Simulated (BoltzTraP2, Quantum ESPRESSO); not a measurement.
# Carriers in BN, part 3 of 4

Wanted: the gap, valleys, effective masses and constant-relaxation-time transport of BN.

Quantum ESPRESSO 7.5; DFT PBEsol, scalar-relativistic, plane waves, PseudoDojo norm-conserving pseudopotentials.

So far, gap on the ground-state mesh (eV): step 2 (a first look on a coarse mesh) 4.33; step 3 (ground state) 4.21.

The database entry behind the starting cell differs from later determinations by our own check (about 0.3 % short, minor phase), so it need not match the best structure at ambient conditions.

## Step 4: Bands over the whole zone

Transport needs the bands over the whole zone. They are solved at fixed density on 30×30×10 points, with empty bands.

Contents of nscf.in:

```
 &control
  verbosity = 'high'
    calculation='nscf',
    prefix='x',
    outdir='./tmp',
    pseudo_dir='./pseudo',
 /
 &system
  nbnd = 18
    ibrav=0,
    nat=4,
    ntyp=2,
    ecutwfc=84.0,
    occupations='fixed',
 /
 &electrons
  diago_full_acc = .true.
  diago_thr_init = 1.0d-9
    conv_thr=1.0d-12,
    mixing_beta=0.7,
    electron_maxstep=100,
 /
ATOMIC_SPECIES
 B      10.8100  B.upf
 N      14.0070  N.upf
CELL_PARAMETERS angstrom
     2.498240000    0.000000000    0.000000000
    -1.249120000    2.163539000    0.000000000
     0.000000000    0.000000000    6.635700000
ATOMIC_POSITIONS crystal
 B      0.333333000   0.666667000   0.250000000
 B      0.666667000   0.333333000   0.750000000
 N      0.333333000   0.666667000   0.750000000
 N      0.666667000   0.333333000   0.250000000
K_POINTS automatic
 30 30 10 0 0 0
```

Command:

```console
$ OMP_NUM_THREADS=1 mpirun -n 8 pw.x -nk 8 -in nscf.in > nscf.out
```

Output:

```text
[banner, memory and clock lines left out]
Program PWSCF v.7.5

     Atomic positions and unit cell read from directory:
     ./tmp/x.save/

     Message from routine setup:
     using ibrav=0 with symmetry is DISCOURAGED, use correct ibrav instead

     G-vector sticks info

     bravais-lattice index     =            0
     lattice parameter (alat)  =       4.7210  a.u.
     unit-cell volume          =     242.0373 (a.u.)^3
     number of atoms/cell      =            4
     number of atomic types    =            2
     number of electrons       =        16.00
     number of Kohn-Sham states=           18
     kinetic-energy cutoff     =      84.0000  Ry
     charge density cutoff     =     336.0000  Ry
     Exchange-correlation= PBESOL
                           (   1   4  10   8   0   0   0)

     celldm(1)=   4.720989  celldm(2)=   0.000000  celldm(3)=   0.000000
     celldm(4)=   0.000000  celldm(5)=   0.000000  celldm(6)=   0.000000

     crystal axes: (cart. coord. in units of alat)
               a(1) = (   1.000000   0.000000   0.000000 )
               a(2) = (  -0.500000   0.866025   0.000000 )
               a(3) = (   0.000000   0.000000   2.656150 )

     reciprocal axes: (cart. coord. in units 2 pi/alat)
               b(1) = (  1.000000  0.577350 -0.000000 )
               b(2) = (  0.000000  1.154701  0.000000 )
               b(3) = (  0.000000 -0.000000  0.376485 )

     PseudoPot. # 1 for B  read from file:
     ./pseudo/B.upf
     Pseudo is Norm-conserving + core correction, Zval =  3.0
     Using radial grid of 1534 points,  4 beta functions with:
                l(1) =   0
                l(2) =   0
                l(3) =   1
                l(4) =   1

     PseudoPot. # 2 for N  read from file:
     ./pseudo/N.upf
     Pseudo is Norm-conserving + core correction, Zval =  5.0
     Using radial grid of 1058 points,  4 beta functions with:
                l(1) =   0
                l(2) =   0
                l(3) =   1
                l(4) =   1

     atomic species   valence    mass     pseudopotential
     B                 3.00    10.81000     B ( 1.00)
     N                 5.00    14.00700     N ( 1.00)

     24 Sym. Ops., with inversion, found (12 have fractional translation)

   Cartesian axes

     site n.     atom                  positions (alat units)
         1        B      tau(   1) = (  -0.0000005   0.5773505   0.6640375  )
         2        B      tau(   2) = (   0.5000005   0.2886748   1.9921124  )
         3        N      tau(   3) = (  -0.0000005   0.5773505   1.9921124  )
         4        N      tau(   4) = (   0.5000005   0.2886748   0.6640375  )

   Crystallographic axes

     site n.     atom                  positions (cryst. coord.)
         1        B      tau(   1) = (  0.3333330  0.6666670  0.2500000  )
         2        B      tau(   2) = (  0.6666670  0.3333330  0.7500000  )
         3        N      tau(   3) = (  0.3333330  0.6666670  0.7500000  )
         4        N      tau(   4) = (  0.6666670  0.3333330  0.2500000  )

     number of k points=   546
                       cart. coord. in units 2pi/alat
        k(    1) = (   0.0000000   0.0000000   0.0000000), wk =   0.0002222
        k(    2) = (   0.0000000   0.0000000   0.0376485), wk =   0.0004444
        k(    3) = (   0.0000000   0.0000000   0.0752970), wk =   0.0004444
        k(    4) = (   0.0000000   0.0000000   0.1129454), wk =   0.0004444
        k(    5) = (   0.0000000   0.0000000   0.1505939), wk =   0.0004444
        k(    6) = (   0.0000000   0.0000000  -0.1882424), wk =   0.0002222
        [...]

                       cryst. coord.
        k(    1) = (   0.0000000   0.0000000   0.0000000), wk =   0.0002222
        k(    2) = (   0.0000000   0.0000000   0.1000000), wk =   0.0004444
        k(    3) = (   0.0000000   0.0000000   0.2000000), wk =   0.0004444
        k(    4) = (   0.0000000   0.0000000   0.3000000), wk =   0.0004444
        k(    5) = (   0.0000000   0.0000000   0.4000000), wk =   0.0004444
        k(    6) = (   0.0000000   0.0000000  -0.5000000), wk =   0.0002222
        [...]

     Dense  grid:    25183 G-vectors     FFT dimensions: (  27,  27,  80)

     Dynamical RAM for                 wfc:       0.86 MB

     Dynamical RAM for     wfc (w. buffer):       0.86 MB

     Dynamical RAM for           str. fact:       0.77 MB

     Dynamical RAM for           local pot:       0.00 MB

     Dynamical RAM for          nlocal pot:       1.54 MB

     Dynamical RAM for                qrad:       0.84 MB

     Dynamical RAM for          rho,v,vnew:       2.49 MB

     Dynamical RAM for           G-vectors:       1.63 MB

     Dynamical RAM for          h,s,v(r/c):       0.06 MB

     Dynamical RAM for          <psi|beta>:       0.01 MB

     Dynamical RAM for                 psi:       1.73 MB

     Dynamical RAM for                hpsi:       1.73 MB

     Dynamical RAM for      wfcinit/wfcrot:       1.74 MB

     The potential is recalculated from file :
     ./tmp/x.save/charge-density

     Starting wfcs are   16 randomized atomic wfcs +    2 random wfcs

     Band Structure Calculation
     Davidson diagonalization with overlap

     Computing kpt #:     1  of    69 on this pool

     Computing kpt #:     2  of    69 on this pool

     Computing kpt #:     3  of    69 on this pool

     Computing kpt #:     4  of    69 on this pool

     Computing kpt #:     5  of    69 on this pool

     Computing kpt #:     6  of    69 on this pool

     Computing kpt #:     7  of    69 on this pool

     Computing kpt #:     8  of    69 on this pool

     Computing kpt #:     9  of    69 on this pool

     Computing kpt #:    10  of    69 on this pool

     Computing kpt #:    11  of    69 on this pool

     Computing kpt #:    12  of    69 on this pool

     Computing kpt #:    13  of    69 on this pool

     Computing kpt #:    14  of    69 on this pool

     Computing kpt #:    15  of    69 on this pool

     Computing kpt #:    16  of    69 on this pool

[...]
Computing kpt #:    62  of    69 on this pool

     Computing kpt #:    63  of    69 on this pool

     Computing kpt #:    64  of    69 on this pool

     Computing kpt #:    65  of    69 on this pool

     Computing kpt #:    66  of    69 on this pool

     Computing kpt #:    67  of    69 on this pool

     Computing kpt #:    68  of    69 on this pool

     Computing kpt #:    69  of    69 on this pool

     ethr =  1.00E-09,  avg # of iterations = 33.3

     End of band structure calculation

          k = 0.0000 0.0000 0.0000 (  3097 PWs)   bands (ev):

   -13.0896 -12.7845  -1.6270   0.5503   3.4014   3.4015   3.4387   3.4388
     9.7875  14.8932  16.3722  16.3723  16.4993  16.4994  17.0560  17.7535
    19.6555  21.2973

          k = 0.0000 0.0000 0.0376 (  3103 PWs)   bands (ev):

   -13.0826 -12.7925  -1.5836   0.4810   3.4024   3.4024   3.4378   3.4379
     9.9082  14.7321  16.3752  16.3753  16.4961  16.4962  17.1054  17.7456
    19.6764  21.2032

          k = 0.0000 0.0000 0.0753 (  3115 PWs)   bands (ev):

   -13.0622 -12.8155  -1.4559   0.2872   3.4050   3.4051   3.4352   3.4353
    10.2544  14.2969  16.3840  16.3841  16.4868  16.4869  17.2189  17.7217
    19.7392  20.9697

          k = 0.0000 0.0000 0.1129 (  3120 PWs)   bands (ev):

   -13.0300 -12.8508  -1.2512   0.0041   3.4091   3.4092   3.4310   3.4311
    10.7855  13.6774  16.3977  16.3979  16.4725  16.4726  17.3452  17.6819
    19.8437  20.6867

     [... levels at further points cut ...]
          k = 0.3333 0.5774-0.1882 (  3150 PWs)   bands (ev):

    -9.1912  -9.1912  -3.2843  -3.2843  -2.4399  -2.4399   4.6989   4.6989
     9.3161   9.3162  16.5217  16.5217  18.5714  18.5714  22.2855  22.2855
    22.7722  22.7722

     highest occupied, lowest unoccupied level (ev):     4.7434    8.9070

     XML data file, pseudopotentials, collected wavefunctions
```

Elapsed: 27 s, on 8 MPI ranks of Intel Xeon 6975P-C (Granite Rapids), shared host; peak memory 0.08 GiB.

This step gave:

| Quantity | Value |
| --- | --- |
| gap on the band mesh | 4.163 eV |

## Step 5: Search between mesh points

An extremum need not lie on a mesh point. Small steps around each candidate give slope and curvature, and a Newton step moves towards the true extremum.

Contents of bands.in:

```
 &control
  verbosity = 'high'
    calculation='bands',
    prefix='x',
    outdir='./tmp',
    pseudo_dir='./pseudo',
 /
 &system
  nbnd = 18
    ibrav=0,
    nat=4,
    ntyp=2,
    ecutwfc=84.0,
    occupations='fixed',
 /
 &electrons
  diago_full_acc = .true.
  diago_thr_init = 1.0d-9
    conv_thr=1.0d-12,
    mixing_beta=0.7,
    electron_maxstep=100,
 /
ATOMIC_SPECIES
 B      10.8100  B.upf
 N      14.0070  N.upf
CELL_PARAMETERS angstrom
     2.498240000    0.000000000    0.000000000
    -1.249120000    2.163539000    0.000000000
     0.000000000    0.000000000    6.635700000
ATOMIC_POSITIONS crystal
 B      0.333333000   0.666667000   0.250000000
 B      0.666667000   0.333333000   0.750000000
 N      0.333333000   0.666667000   0.750000000
 N      0.666667000   0.333333000   0.250000000
K_POINTS crystal
 19
   0.300000000  0.300000000  0.000000000 1
   0.318824239  0.290587881  0.000000000 1
   0.300000000  0.316302267  0.000000000 1
   0.300000000  0.300000000  0.050000000 1
   0.313310747  0.304872070  0.000000000 1
   0.313310747  0.281817183  0.000000000 1
   0.313310747  0.293344627  0.035355339 1
   0.313310747  0.293344627 -0.035355339 1
   0.300000000  0.311527443  0.035355339 1
   0.300000000  0.311527443 -0.035355339 1
   0.281175761  0.309412119  0.000000000 1
   0.300000000  0.283697733  0.000000000 1
   0.300000000  0.300000000 -0.050000000 1
   0.286689253  0.295127930  0.000000000 1
   0.286689253  0.318182817  0.000000000 1
   0.286689253  0.306655373 -0.035355339 1
   0.286689253  0.306655373  0.035355339 1
   0.300000000  0.288472557 -0.035355339 1
   0.300000000  0.288472557  0.035355339 1
```

Command:

```console
$ OMP_NUM_THREADS=1 mpirun -n 8 pw.x -nk 8 -in bands.in > bands.out
```

Output:

```text
[banner, memory and clock lines left out]
Program PWSCF v.7.5

     Atomic positions and unit cell read from directory:
     ./tmp/x.save/

     Message from routine setup:
     using ibrav=0 with symmetry is DISCOURAGED, use correct ibrav instead

     G-vector sticks info

     bravais-lattice index     =            0
     lattice parameter (alat)  =       4.7210  a.u.
     unit-cell volume          =     242.0373 (a.u.)^3
     number of atoms/cell      =            4
     number of atomic types    =            2
     number of electrons       =        16.00
     number of Kohn-Sham states=           18
     kinetic-energy cutoff     =      84.0000  Ry
     charge density cutoff     =     336.0000  Ry
     Exchange-correlation= PBESOL
                           (   1   4  10   8   0   0   0)

     celldm(1)=   4.720989  celldm(2)=   0.000000  celldm(3)=   0.000000
     celldm(4)=   0.000000  celldm(5)=   0.000000  celldm(6)=   0.000000

     crystal axes: (cart. coord. in units of alat)
               a(1) = (   1.000000   0.000000   0.000000 )
               a(2) = (  -0.500000   0.866025   0.000000 )
               a(3) = (   0.000000   0.000000   2.656150 )

     reciprocal axes: (cart. coord. in units 2 pi/alat)
               b(1) = (  1.000000  0.577350 -0.000000 )
               b(2) = (  0.000000  1.154701  0.000000 )
               b(3) = (  0.000000 -0.000000  0.376485 )

     PseudoPot. # 1 for B  read from file:
     ./pseudo/B.upf
     Pseudo is Norm-conserving + core correction, Zval =  3.0
     Using radial grid of 1534 points,  4 beta functions with:
                l(1) =   0
                l(2) =   0
                l(3) =   1
                l(4) =   1

     PseudoPot. # 2 for N  read from file:
     ./pseudo/N.upf
     Pseudo is Norm-conserving + core correction, Zval =  5.0
     Using radial grid of 1058 points,  4 beta functions with:
                l(1) =   0
                l(2) =   0
                l(3) =   1
                l(4) =   1

     atomic species   valence    mass     pseudopotential
     B                 3.00    10.81000     B ( 1.00)
     N                 5.00    14.00700     N ( 1.00)

     24 Sym. Ops., with inversion, found (12 have fractional translation)

   Cartesian axes

     site n.     atom                  positions (alat units)
         1        B      tau(   1) = (  -0.0000005   0.5773505   0.6640375  )
         2        B      tau(   2) = (   0.5000005   0.2886748   1.9921124  )
         3        N      tau(   3) = (  -0.0000005   0.5773505   1.9921124  )
         4        N      tau(   4) = (   0.5000005   0.2886748   0.6640375  )

   Crystallographic axes

     site n.     atom                  positions (cryst. coord.)
         1        B      tau(   1) = (  0.3333330  0.6666670  0.2500000  )
         2        B      tau(   2) = (  0.6666670  0.3333330  0.7500000  )
         3        N      tau(   3) = (  0.3333330  0.6666670  0.7500000  )
         4        N      tau(   4) = (  0.6666670  0.3333330  0.2500000  )

     number of k points=    19
                       cart. coord. in units 2pi/alat
        k(    1) = (   0.3000000   0.5196153   0.0000000), wk =   0.1052632
        k(    2) = (   0.3188242   0.5196153   0.0000000), wk =   0.1052632
        k(    3) = (   0.3000000   0.5384396   0.0000000), wk =   0.1052632
        k(    4) = (   0.3000000   0.5196153   0.0188242), wk =   0.1052632
        k(    5) = (   0.3133107   0.5329261   0.0000000), wk =   0.1052632
        k(    6) = (   0.3133107   0.5063046   0.0000000), wk =   0.1052632
        [...]

                       cryst. coord.
        k(    1) = (   0.3000000   0.3000000   0.0000000), wk =   0.1052632
        k(    2) = (   0.3188242   0.2905879   0.0000000), wk =   0.1052632
        k(    3) = (   0.3000000   0.3163023   0.0000000), wk =   0.1052632
        k(    4) = (   0.3000000   0.3000000   0.0500000), wk =   0.1052632
        k(    5) = (   0.3133107   0.3048721   0.0000000), wk =   0.1052632
        k(    6) = (   0.3133107   0.2818172   0.0000000), wk =   0.1052632
        [...]

     Dense  grid:    25183 G-vectors     FFT dimensions: (  27,  27,  80)

     Dynamical RAM for                 wfc:       0.86 MB

     Dynamical RAM for     wfc (w. buffer):       0.86 MB

     Dynamical RAM for           str. fact:       0.77 MB

     Dynamical RAM for           local pot:       0.00 MB

     Dynamical RAM for          nlocal pot:       1.54 MB

     Dynamical RAM for                qrad:       0.84 MB

     Dynamical RAM for          rho,v,vnew:       2.49 MB

     Dynamical RAM for           G-vectors:       1.63 MB

     Dynamical RAM for          h,s,v(r/c):       0.06 MB

     Dynamical RAM for          <psi|beta>:       0.01 MB

     Dynamical RAM for                 psi:       1.73 MB

     Dynamical RAM for                hpsi:       1.73 MB

     Dynamical RAM for      wfcinit/wfcrot:       1.74 MB

     The potential is recalculated from file :
     ./tmp/x.save/charge-density

     Starting wfcs are   16 randomized atomic wfcs +    2 random wfcs

     Band Structure Calculation
     Davidson diagonalization with overlap

     Computing kpt #:     1  of     3 on this pool

     Computing kpt #:     2  of     3 on this pool

     Computing kpt #:     3  of     3 on this pool

     ethr =  1.00E-09,  avg # of iterations = 35.4

     End of band structure calculation

          k = 0.3000 0.5196 0.0000 (  3151 PWs)   bands (ev):

    -9.3352  -9.2790  -3.4000  -3.2843  -2.1287  -2.1062   4.1424   4.7434
     9.4938   9.8569  15.5824  16.9587  18.2971  18.5971  21.4759  21.5743
    22.4559  23.9772

          k = 0.3188 0.5196 0.0000 (  3161 PWs)   bands (ev):

    -9.3028  -9.2555  -3.4194  -3.2964  -2.1737  -2.1462   4.2238   4.7449
     9.4675   9.8048  15.5297  17.1149  18.2241  18.5774  21.5270  21.5585
    22.6345  23.9231

          k = 0.3000 0.5384 0.0000 (  3163 PWs)   bands (ev):

    -9.2779  -9.2368  -3.4072  -3.2766  -2.2355  -2.2164   4.2892   4.7443
     9.4669   9.7590  15.4670  17.2334  18.2034  18.5952  21.4772  21.7461
    22.6587  23.8133

          k = 0.3000 0.5196 0.0188 (  3157 PWs)   bands (ev):

    -9.3348  -9.2794  -3.3993  -3.2850  -2.1287  -2.1065   4.1473   4.7415
     9.4904   9.8499  15.5943  16.9748  18.3065  18.5728  21.4758  21.5699
    22.4646  23.9794

     [... levels at further points cut ...]
          k = 0.3000 0.5063 0.0133 (  3153 PWs)   bands (ev):

    -9.3861  -9.3195  -3.3906  -3.2864  -2.0350  -2.0066   4.0263   4.7258
     9.5240   9.9361  15.6954  16.7601  18.3499  18.5712  21.2472  21.6564
    22.3463  24.0790

     XML data file, pseudopotentials, collected wavefunctions
```

Wall time 2.4 s (8 MPI ranks); peak memory 0.08 GiB.

## Step 6: Locating the extrema

Contents of bands.in:

```
 &control
  verbosity = 'high'
    calculation='bands',
    prefix='x',
    outdir='./tmp',
    pseudo_dir='./pseudo',
 /
 &system
  nbnd = 18
    ibrav=0,
    nat=4,
    ntyp=2,
    ecutwfc=84.0,
    occupations='fixed',
 /
 &electrons
  diago_full_acc = .true.
  diago_thr_init = 1.0d-9
    conv_thr=1.0d-12,
    mixing_beta=0.7,
    electron_maxstep=100,
 /
ATOMIC_SPECIES
 B      10.8100  B.upf
 N      14.0070  N.upf
CELL_PARAMETERS angstrom
     2.498240000    0.000000000    0.000000000
    -1.249120000    2.163539000    0.000000000
     0.000000000    0.000000000    6.635700000
ATOMIC_POSITIONS crystal
 B      0.333333000   0.666667000   0.250000000
 B      0.666667000   0.333333000   0.750000000
 N      0.333333000   0.666667000   0.750000000
 N      0.666667000   0.333333000   0.250000000
K_POINTS crystal
 19
   0.304668306  0.304668306  0.000000000 1
   0.310943052  0.301530933  0.000000000 1
   0.304668306  0.310102395  0.000000000 1
   0.304668306  0.304668306  0.016666667 1
   0.309105221  0.306292329  0.000000000 1
   0.309105221  0.298607367  0.000000000 1
   0.309105221  0.302449848  0.011785113 1
   0.309105221  0.302449848 -0.011785113 1
   0.304668306  0.308510787  0.011785113 1
   0.304668306  0.308510787 -0.011785113 1
   0.298393560  0.307805679  0.000000000 1
   0.304668306  0.299234217  0.000000000 1
   0.304668306  0.304668306 -0.016666667 1
   0.300231390  0.303044283  0.000000000 1
   0.300231390  0.310729245  0.000000000 1
   0.300231390  0.306886764 -0.011785113 1
   0.300231390  0.306886764  0.011785113 1
   0.304668306  0.300825825 -0.011785113 1
   0.304668306  0.300825825  0.011785113 1
```

Output:

```text
[banner, memory and clock lines left out]
Program PWSCF v.7.5

     Atomic positions and unit cell read from directory:
     ./tmp/x.save/

     Message from routine setup:
     using ibrav=0 with symmetry is DISCOURAGED, use correct ibrav instead

     G-vector sticks info

     bravais-lattice index     =            0
     lattice parameter (alat)  =       4.7210  a.u.
     unit-cell volume          =     242.0373 (a.u.)^3
     number of atoms/cell      =            4
     number of atomic types    =            2
     number of electrons       =        16.00
[...]
-9.2894  -9.2448  -3.4046  -3.2772  -2.2151  -2.1970   4.2580   4.7464
[...]
22.6001  23.8521

          k = 0.3047 0.5340 0.0000 (  3159 PWs)   bands (ev):

[...]
22.6178  23.8212

          k = 0.3047 0.5277 0.0063 (  3159 PWs)   bands (ev):

[...]
22.5581  23.8838

     [... levels at further points cut ...]
          k = 0.3047 0.5233 0.0044 (  3155 PWs)   bands (ev):

    -9.3138  -9.2628  -3.4027  -3.2819  -2.1686  -2.1484   4.1953   4.7465
     9.4824   9.8206  15.5389  17.0552  18.2699  18.5978  21.5372  21.5774
    22.5181  23.9254

     XML data file, pseudopotentials, collected wavefunctions
```

Elapsed: 2.4 s, on 8 MPI ranks; peak memory 0.08 GiB.

[end of part 3 of 4]

[Launcher and loader lines and one remark on files are left out of these logs.]

[Logs are printed without paths, hosts, clocks, repeated set-up lines and the standing remarks that a program may print on its own settings, such as how far it seeks lower states.]

[Hosts, paths, dates, database ids (printed as entryN), source tags and the programs' standing remarks are cut or masked in the printed files.]
